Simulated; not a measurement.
## Where Zn_Sr puts its levels in the gap of SrCl2 (Fm-3m)

Aim: at which Fermi levels does Zn_Sr in SrCl2 (Fm-3m) change its charge? The model is a cell of 54 host atoms with 1 Sr taken out and 1 Zn put in.

Calculated with an electronic-structure code; place-levels on PBEsol runs: charge-transition levels and formation energies with image-charge correction and potential alignment at the atomic sites.

Report form: the programs' logs are mostly left out.

## (1) The structure

The cell holds 54 atoms: 17 Sr, 36 Cl and 1 Zn. Cell: a = 9.769 Å, b = 14.653 Å, c = 14.653 Å, α = 60.0°, β = 60.0°, γ = 60.0°. It derives from SrCl2 (space group Fm-3m). Nearest the centre at fractional (0.500, 0.333, 0.667): Zn43 at 0.00 Å, Cl8 at 2.99 Å, Cl42 at 2.99 Å, Cl5 at 2.99 Å, Cl32 at 2.99 Å, Cl36 at 2.99 Å, Cl18 at 2.99 Å, Cl14 at 2.99 Å.

Known beforehand: the electronic dielectric constant, 3.02, and the static one, 7.80, from a response run on this crystal (DFPT, PBEsol) at that run's own cell.

The cell's shortest repeat is 9.8 Å.

## (2) What was run first

Levels follow from differences of total energies between charge states, each relaxed by itself.

Each atom starts 0.05 Å or so off its site in a random direction: a symmetric start keeps its symmetry, and would miss off-centre moves and Jahn–Teller distortions. Forces are taken at one point at (¼, ¼, ¼). The cell holds 1 electron more than the neutral one, with a uniform background that keeps it neutral on the whole. The electron count is odd, so at least one spin is unpaired; this run locks the moment at 1 μB.

The sampling was tested on the host first: at the k-points planned (1x1x1 shifted 0.25 0.25 0.25) its energy lies 0.000 eV an atom from the dense-mesh value, under the bound of 0.02 eV set for this test; that bounds the host's error, not the defect's.

One state's input; the others differ in charge, spin, start and seed, and in occupations where the table says so.

qm1_M1.relax/input.yaml

```yaml
crystal:
  lattice:
    - [0.0, 6.90765922, 6.90765922]
    - [10.36148883, 0.0, 10.36148883]
    - [10.36148883, 10.36148883, 0.0]
  atoms:
    - { symbol: Sr, position: [0.0, 0.0, 0.0] }
    - { symbol: Cl, position: [0.375, 0.25, 0.25] }
[... 2 atom lines left out ...]
    - { symbol: Cl, position: [0.375, 0.25, 0.58333333] }
[... 1 atom line left out ...]
    - { symbol: Sr, position: [0.0, 0.0, 0.66666667] }
    - { symbol: Cl, position: [0.375, 0.25, 0.91666667] }
[... 1 atom line left out ...]
    - { symbol: Sr, position: [0.0, 0.33333333, 0.0] }
[... 2 atom lines left out ...]
    - { symbol: Sr, position: [0.0, 0.33333333, 0.33333333] }
    - { symbol: Cl, position: [0.375, 0.58333333, 0.58333333] }
[... 1 atom line left out ...]
    - { symbol: Sr, position: [0.0, 0.33333333, 0.66666667] }
[... 1 atom line left out ...]
    - { symbol: Cl, position: [0.125, 0.41666667, 0.75] }
[... 6 atom lines left out ...]
    - { symbol: Sr, position: [0.0, 0.66666667, 0.66666667] }
[... 2 atom lines left out ...]
    - { symbol: Sr, position: [0.5, 0.0, 0.0] }
[... 3 atom lines left out ...]
    - { symbol: Cl, position: [0.875, 0.25, 0.58333333] }
[... 1 atom line left out ...]
    - { symbol: Sr, position: [0.5, 0.0, 0.66666667] }
[... 1 atom line left out ...]
    - { symbol: Cl, position: [0.625, 0.08333333, 0.75] }
    - { symbol: Sr, position: [0.5, 0.33333333, 0.0] }
[... 2 atom lines left out ...]
    - { symbol: Sr, position: [0.5, 0.33333333, 0.33333333] }
[... 1 atom line left out ...]
    - { symbol: Cl, position: [0.625, 0.41666667, 0.41666667] }
    - { symbol: Zn, position: [0.5, 0.33333333, 0.66666667] }
[... 1 atom line left out ...]
    - { symbol: Cl, position: [0.625, 0.41666667, 0.75] }
[... 3 atom lines left out ...]
    - { symbol: Sr, position: [0.5, 0.66666667, 0.33333333] }
[... 2 atom lines left out ...]
    - { symbol: Sr, position: [0.5, 0.66666667, 0.66666667] }
[... 1 atom line left out ...]
    - { symbol: Cl, position: [0.625, 0.75, 0.75] }
  host:
    repeats: [2, 3, 3]
    atoms:
      - { symbol: Sr, position: [0.0, 0.0, 0.0] }
      - { symbol: Cl, position: [0.75, 0.75, 0.75] }
      - { symbol: Cl, position: [0.25, 0.25, 0.25] }
total_charge: -1
basis:
  ecutwfc: 420
  xc_grid: 2
hamiltonian:
  xc: pbesol
kpoints:
  mp_grid: { grid: [1, 1, 1], shift: [0.25, 0.25, 0.25] }
magnetization:
  spin_polarized: true
  initial_magnetization: 1
  spin_locking: { lock_magnetization: hard }
scf:
  occupations: { method: fixed }
  max_iter: 60
output:
  forces: true
  charged_corrections:
    epsilon: 3.02
    static_epsilon: 7.8
    defect_position: [0.5, 0.333333, 0.666667]
relax:
  f_tol: 0.02
  max_steps: 80
  random_displacement: { amplitude: 0.05, seed: 5457 }
checkpoint:
  write: "../qm1_M1.relax.run"
  compress: false
  write_wavefunctions: true
  write_every: 100000
```

On the command line:

```bash
> dft run input.yaml --threads 4 --pin off --max-ram 7536MiB --backend cpu --events-out ev --progress --plain --runs-dir out
```

Defect states can disperse in a cell of this size, so the energy is taken again at a 2×2×2 shifted mesh, on the relaxed structure.

The run of this state that the levels use, under PBEsol:

qm1_M1.point/input.yaml

```yaml
crystal:
  checkpoint: "../qm1_M1.relax.run"
  host: checkpoint
total_charge: -1
basis:
  ecutwfc: 420
  xc_grid: 2
hamiltonian:
  xc: pbesol
kpoints:
  mp_grid: { grid: [2, 2, 2], shift: [0.5, 0.5, 0.5] }
magnetization:
  spin_polarized: true
  initial_magnetization: 1
  spin_locking: { lock_magnetization: hard }
scf:
  occupations: { method: fermi_dirac, width: 0.01 }
  max_iter: 60
output:
  forces: true
  eigenvalues: true
  charged_corrections:
    epsilon: 3.02
    static_epsilon: 7.8
    defect_position: [0.5, 0.333333, 0.666667]
  eigenstates: { localisation: true }
  populations: true
  efg: {}
  band_densities: [{ bands: [v1, v1] }, { bands: [c1, c1] }]
  write_density: true
  write_potential: true
  volumetric_format: npy
checkpoint:
  read: "../qm1_M1.relax.run"
  write: "../qm1_M1.point.run"
  compress: false
  write_wavefunctions: false
  write_every: 100000
```

Relaxations under PBEsol at one point at (¼, ¼, ¼); times on 4 threads of Arm Neoverse N1, shared host:

```
charge  moment (μB)  occupations    outcome  steps  largest displacement against the far atoms (Å)     time
    −1            1        fixed  converged     16                                            0.54   16 min
     0            0        fixed  converged     11                                            1.19  4.7 min
    +1            1        fixed  converged     20                                            1.40   27 min
```

Single points under PBEsol at a 2×2×2 shifted mesh; times on 4 threads of Arm Neoverse N1, shared host:

```csv
charge,moment (μB),occupations,outcome,time
−1,1,fermi-dirac,converged,7.8 min
0,0,fermi-dirac,converged,3.2 min
+1,1,fermi-dirac,converged,6.2 min
```

Distances (Å) from Zn43 to the nearest atoms after relaxation with PBEsol:

```
charge  moment (μB)       1.       2.       3.       4.       5.       6.
    −1            1  Cl 2.67  Cl 2.68  Cl 2.76  Cl 2.78  Cl 3.36  Cl 3.38
     0            0  Cl 2.27  Cl 2.27  Cl 2.28  Cl 2.37  Cl 3.77  Cl 3.77
    +1            1  Cl 2.35  Cl 2.35  Cl 2.38  Cl 2.50  Cl 2.51  Cl 3.49
```

## (3) Levels against the band edges, PBEsol

A charged cell interacts with its images and the background, and its potential has another zero than the host's. place-levels removes the first by a point-charge model, screened by the static dielectric constant since the ions have relaxed around the charge, and the second by comparing potentials at atoms far from the defect.

The host is a run of the defect-free crystal in the same cutoffs, grids and k-points, so that basis and sampling errors cancel in part in the differences. Its band edges come from a run of the primitive cell that searches the zone for them. The host is run in a cell of 27 atoms on a matching mesh. Chemical potentials are energies per atom of Sr (fcc) and Zn (hcp), run with the same functional and cutoff.

levels.point.yaml

```yaml
host:
  run: host.point.run
  levels_from: { run: edges.point.run }
states: [qm1_M1.point.run, q0.point.run, qp1_M1.point.run]
geometry_from:
  qm1_M1.point.run: qm1_M1.relax.run
  q0.point.run: q0.relax.run
  qp1_M1.point.run: qp1_M1.relax.run
  host.point.run: host.relax.run
chemical_potentials:
  Sr:
    energy: -3492.215259
    dataset: "<sha256 of the dataset>"
  Zn:
    energy: -3280.903852
    dataset: "<sha256 of the dataset>"
epsilon: 3.02
static_epsilon: 7.8
vertical:
  - { from: qm1_M1.point.run, to: qm1_M1.point_neutral.run }
  - { from: qp1_M1.point.run, to: qp1_M1.point_neutral.run }
```

On the command line:

```bash
> dft place-levels levels.point.yaml -- --threads 4 --pin off --max-ram 7536MiB
```

The job ended after 0.54 s (4 threads of Arm Neoverse N1, shared host).

Levels between the charges placed, in eV above the valence top:

```csv
,gap (eV),(+1/0),(0/−1)
PBEsol,5.25,-0.14,3.77
```

Corrections by state:

```
charge  moment (μB)  image terms and alignment (eV)  band filling (eV)  ε used  over the lowest of its charge, as the program ranks them, band filling apart (eV)
    +1          1.0                           0.033                  -    7.80                                                                              0.000
     0          0.0                           0.000                  -       -                                                                              0.000
    −1          1.0                           0.349                  -    7.80                                                                              0.000
```

The charged structures listed were also run neutral, and place-levels reads from each pair, by the potential or the spins, how wide the charge is by which they differ; that can be the carrier of either run.

| charge | rms radius (Å) | spread where it is widest against the cell (Å) | wide from (Å) | reading |
| --- | --- | --- | --- | --- |
| +1 | 1.8 | 1.07 | 1.38 | narrow |
| −1 | 2.3 | 1.18 | 1.38 | narrow |

The neutral runs of these pairs need not share the spin of the lowest neutral state, and very wide values only mean spread over the cell.

From the program's caveats on the states, each cut to its opening words:

- charge +1 (1 μB): its alignment with the host at atomic sites is doubtful: the mean over the far sites moves by +0.0733 eV from their farther parts to their nearer, more than [...]
- charge +1 (1 μB), −1 (1 μB): flagged: stability check not made

The host's formation energy from the elements is -2.576 eV per atom; it sets how far the chemical potentials can move.

Limit set by the element alone; other compounds of these elements are not counted. Chemical potentials from the elements' reference states: Cl 0.00 eV, Sr -7.73 eV, Zn 0.00 eV. Formation energies (Cl-rich), with the Fermi level at the valence top and at the conduction bottom (gap 5.25 eV):

```
charge  at valence top (eV)  at conduction bottom (eV)  correction included (eV)
    +1                -2.33                       2.93                      0.03
     0                -2.47                      -2.47                      0.00
    −1                 1.30                      -3.95                      0.35
```

```
Fermi level (eV)  lowest formation energy (eV)
            0.00                         -2.47
            0.48                         -2.47
            0.95                         -2.47
            1.43                         -2.47
            1.91                         -2.47
            2.39                         -2.47
            2.87                         -2.47
            3.34                         -2.47
            3.82                         -2.52
            4.30                         -3.00
            4.78                         -3.48
            5.25                         -3.95
```

Limit set by the element alone; other compounds of these elements are not counted. Chemical potentials from the elements' reference states: Sr 0.00 eV, Cl -3.86 eV, Zn 0.00 eV. Formation energies (Sr-rich), with the Fermi level at the valence top and at the conduction bottom (gap 5.25 eV):

| charge | at valence top (eV) | at conduction bottom (eV) | correction included (eV) |
| --- | --- | --- | --- |
| +1 | 5.40 | 10.66 | 0.03 |
| 0 | 5.26 | 5.26 | 0.00 |
| −1 | 9.03 | 3.77 | 0.35 |

Fermi level (eV), lowest formation energy (eV) and a bar from the least value:
```
     0.00       5.26 ##############################
     0.48       5.26 ##############################
     0.95       5.26 ##############################
     1.43       5.26 ##############################
     1.91       5.26 ##############################
     2.39       5.26 ##############################
     2.87       5.26 ##############################
     3.34       5.26 ##############################
     3.82       5.21 #############################
     4.30       4.73 ###################
     4.78       4.25 ##########
     5.25       3.77
```

## (4) The same at the relaxations' own k-points

The relaxations' own energies give the levels at their sampling, for comparison.

levels.relax_mesh.yaml

```yaml
host:
  run: host.relax.run
  levels_from: { run: edges.relax.run }
states: [qm1_M1.relax.run, q0.relax.run, qp1_M1.relax.run]
chemical_potentials:
  Sr:
    energy: -3492.215259
    dataset: "<sha256 of the dataset>"
  Zn:
    energy: -3280.903852
    dataset: "<sha256 of the dataset>"
```

On the command line:

```bash
> dft place-levels levels.relax_mesh.yaml -- --threads 4 --pin off --max-ram 7536MiB
```

It took 0.2 s on 4 threads.

Levels between neighbouring charges, in eV above the valence top:

|  | gap (eV) | (+1/0) | (0/−1) |
| --- | --- | --- | --- |
| one point at (¼, ¼, ¼) | 5.25 | -0.15 | 3.76 |
| a 2×2×2 shifted mesh | 5.25 | -0.14 | 3.77 |

Going from one point at (¼, ¼, ¼) to a 2×2×2 shifted mesh moves the levels that carry no band-filling term by up to 0.01 eV and formation energies against the elements by up to 0.01 eV.

## (5) A changed set-up

A choice is tested by changing it alone.

levels.try0.yaml is levels.point.yaml with these lines changed:

```diff
-epsilon: 3.02
-static_epsilon: 7.8
+epsilon: 500.0
+static_epsilon: 500.0
```

On the command line:

```bash
> dft place-levels levels.try0.yaml -- --threads 4 --pin off --max-ram 7536MiB
```

Run time: 0.56 s. Hardware: 4 threads of Arm Neoverse N1, shared host.

The change: a very large dielectric constant, which removes the point-charge term and changes the alignment.

Levels in eV above the valence top; the changed ones are not the defect's:

|  | gap (eV) | (+1/0) | (0/−1) |
| --- | --- | --- | --- |
| changed | 5.25 | 0.02 | 3.61 |
| as set up | 5.25 | -0.14 | 3.77 |

The largest shift is 0.17 eV.

## (6) Summary of results

| Item | Value |
| --- | --- |
| gap of the host | 5.25 eV (PBEsol) |
| level (plus 1/0) | 0.14 eV below the valence top |
| level (0/minus 1) | 3.77 eV above the valence top |
| lowest of the charges placed, just above the valence top (0.02 eV) | 0 |
| lowest of the charges placed, just below the conduction bottom (0.02 eV) | −1 |
| lowest formation energy at mid-gap of the charges run, Cl-rich | -2.47 eV |
| lowest formation energy at mid-gap of the charges run, Sr-rich | 5.26 eV |

Of the charges placed (−1, 0 and +1), the lowest changes at 3.77 eV (0/−1) above the valence top, in a gap of 5.25 eV. (+1/0) lies 0.14 eV from a band edge, less than the doubt on such levels. Charges below −1 were not placed, so these runs say nothing of levels that involve them. States placed: +1 at 1 μB; 0 at 0 μB; −1 at 1 μB. Other spin states or structures, where not listed, weren't placed. At charge 0 the atom put in ends up to 1.2 Å from its starting place, so the name tells the start alone and the levels can join different sites. Zn is taken at its element; compounds, which aren't counted here, bound the chemical potentials and would shift these formation energies. The lowest formation energy (Cl-rich) is negative across the gap, so the defect would form by itself: these chemical potentials lie beyond what competing compounds allow, or the host is unstable against it. Going from one point at (¼, ¼, ¼) to a 2×2×2 shifted mesh moves the levels that carry no band-filling term by up to 0.01 eV and formation energies against the elements by up to 0.01 eV. The program doubts the alignment of potentials for at least one state, a sign that the cell is small. What this leaves open: PBEsol makes the gap too small and tends to spread out bound carriers; where a gas molecule sets a chemical potential or the host's formation energy, its binding is uncorrected.

[Logs are printed without paths, hosts, clocks, repeated set-up lines and the standing remarks that a program may print on its own settings, such as how far it seeks lower states.]

[Hosts, paths, dates, database ids (printed as entryN), source tags and the programs' standing remarks are cut or masked in the printed files.]

[Where a table of states has a column of steps, it counts the stored structures, which are thinned; the runs took as many ionic steps or more.]

[A defect's name tells the site on which it was built; relaxed atoms can leave that site.]

[For some hosts the program warned that the k-mesh of the response run may be too coarse for force constants and the static dielectric constant; such warnings are not shown here.]
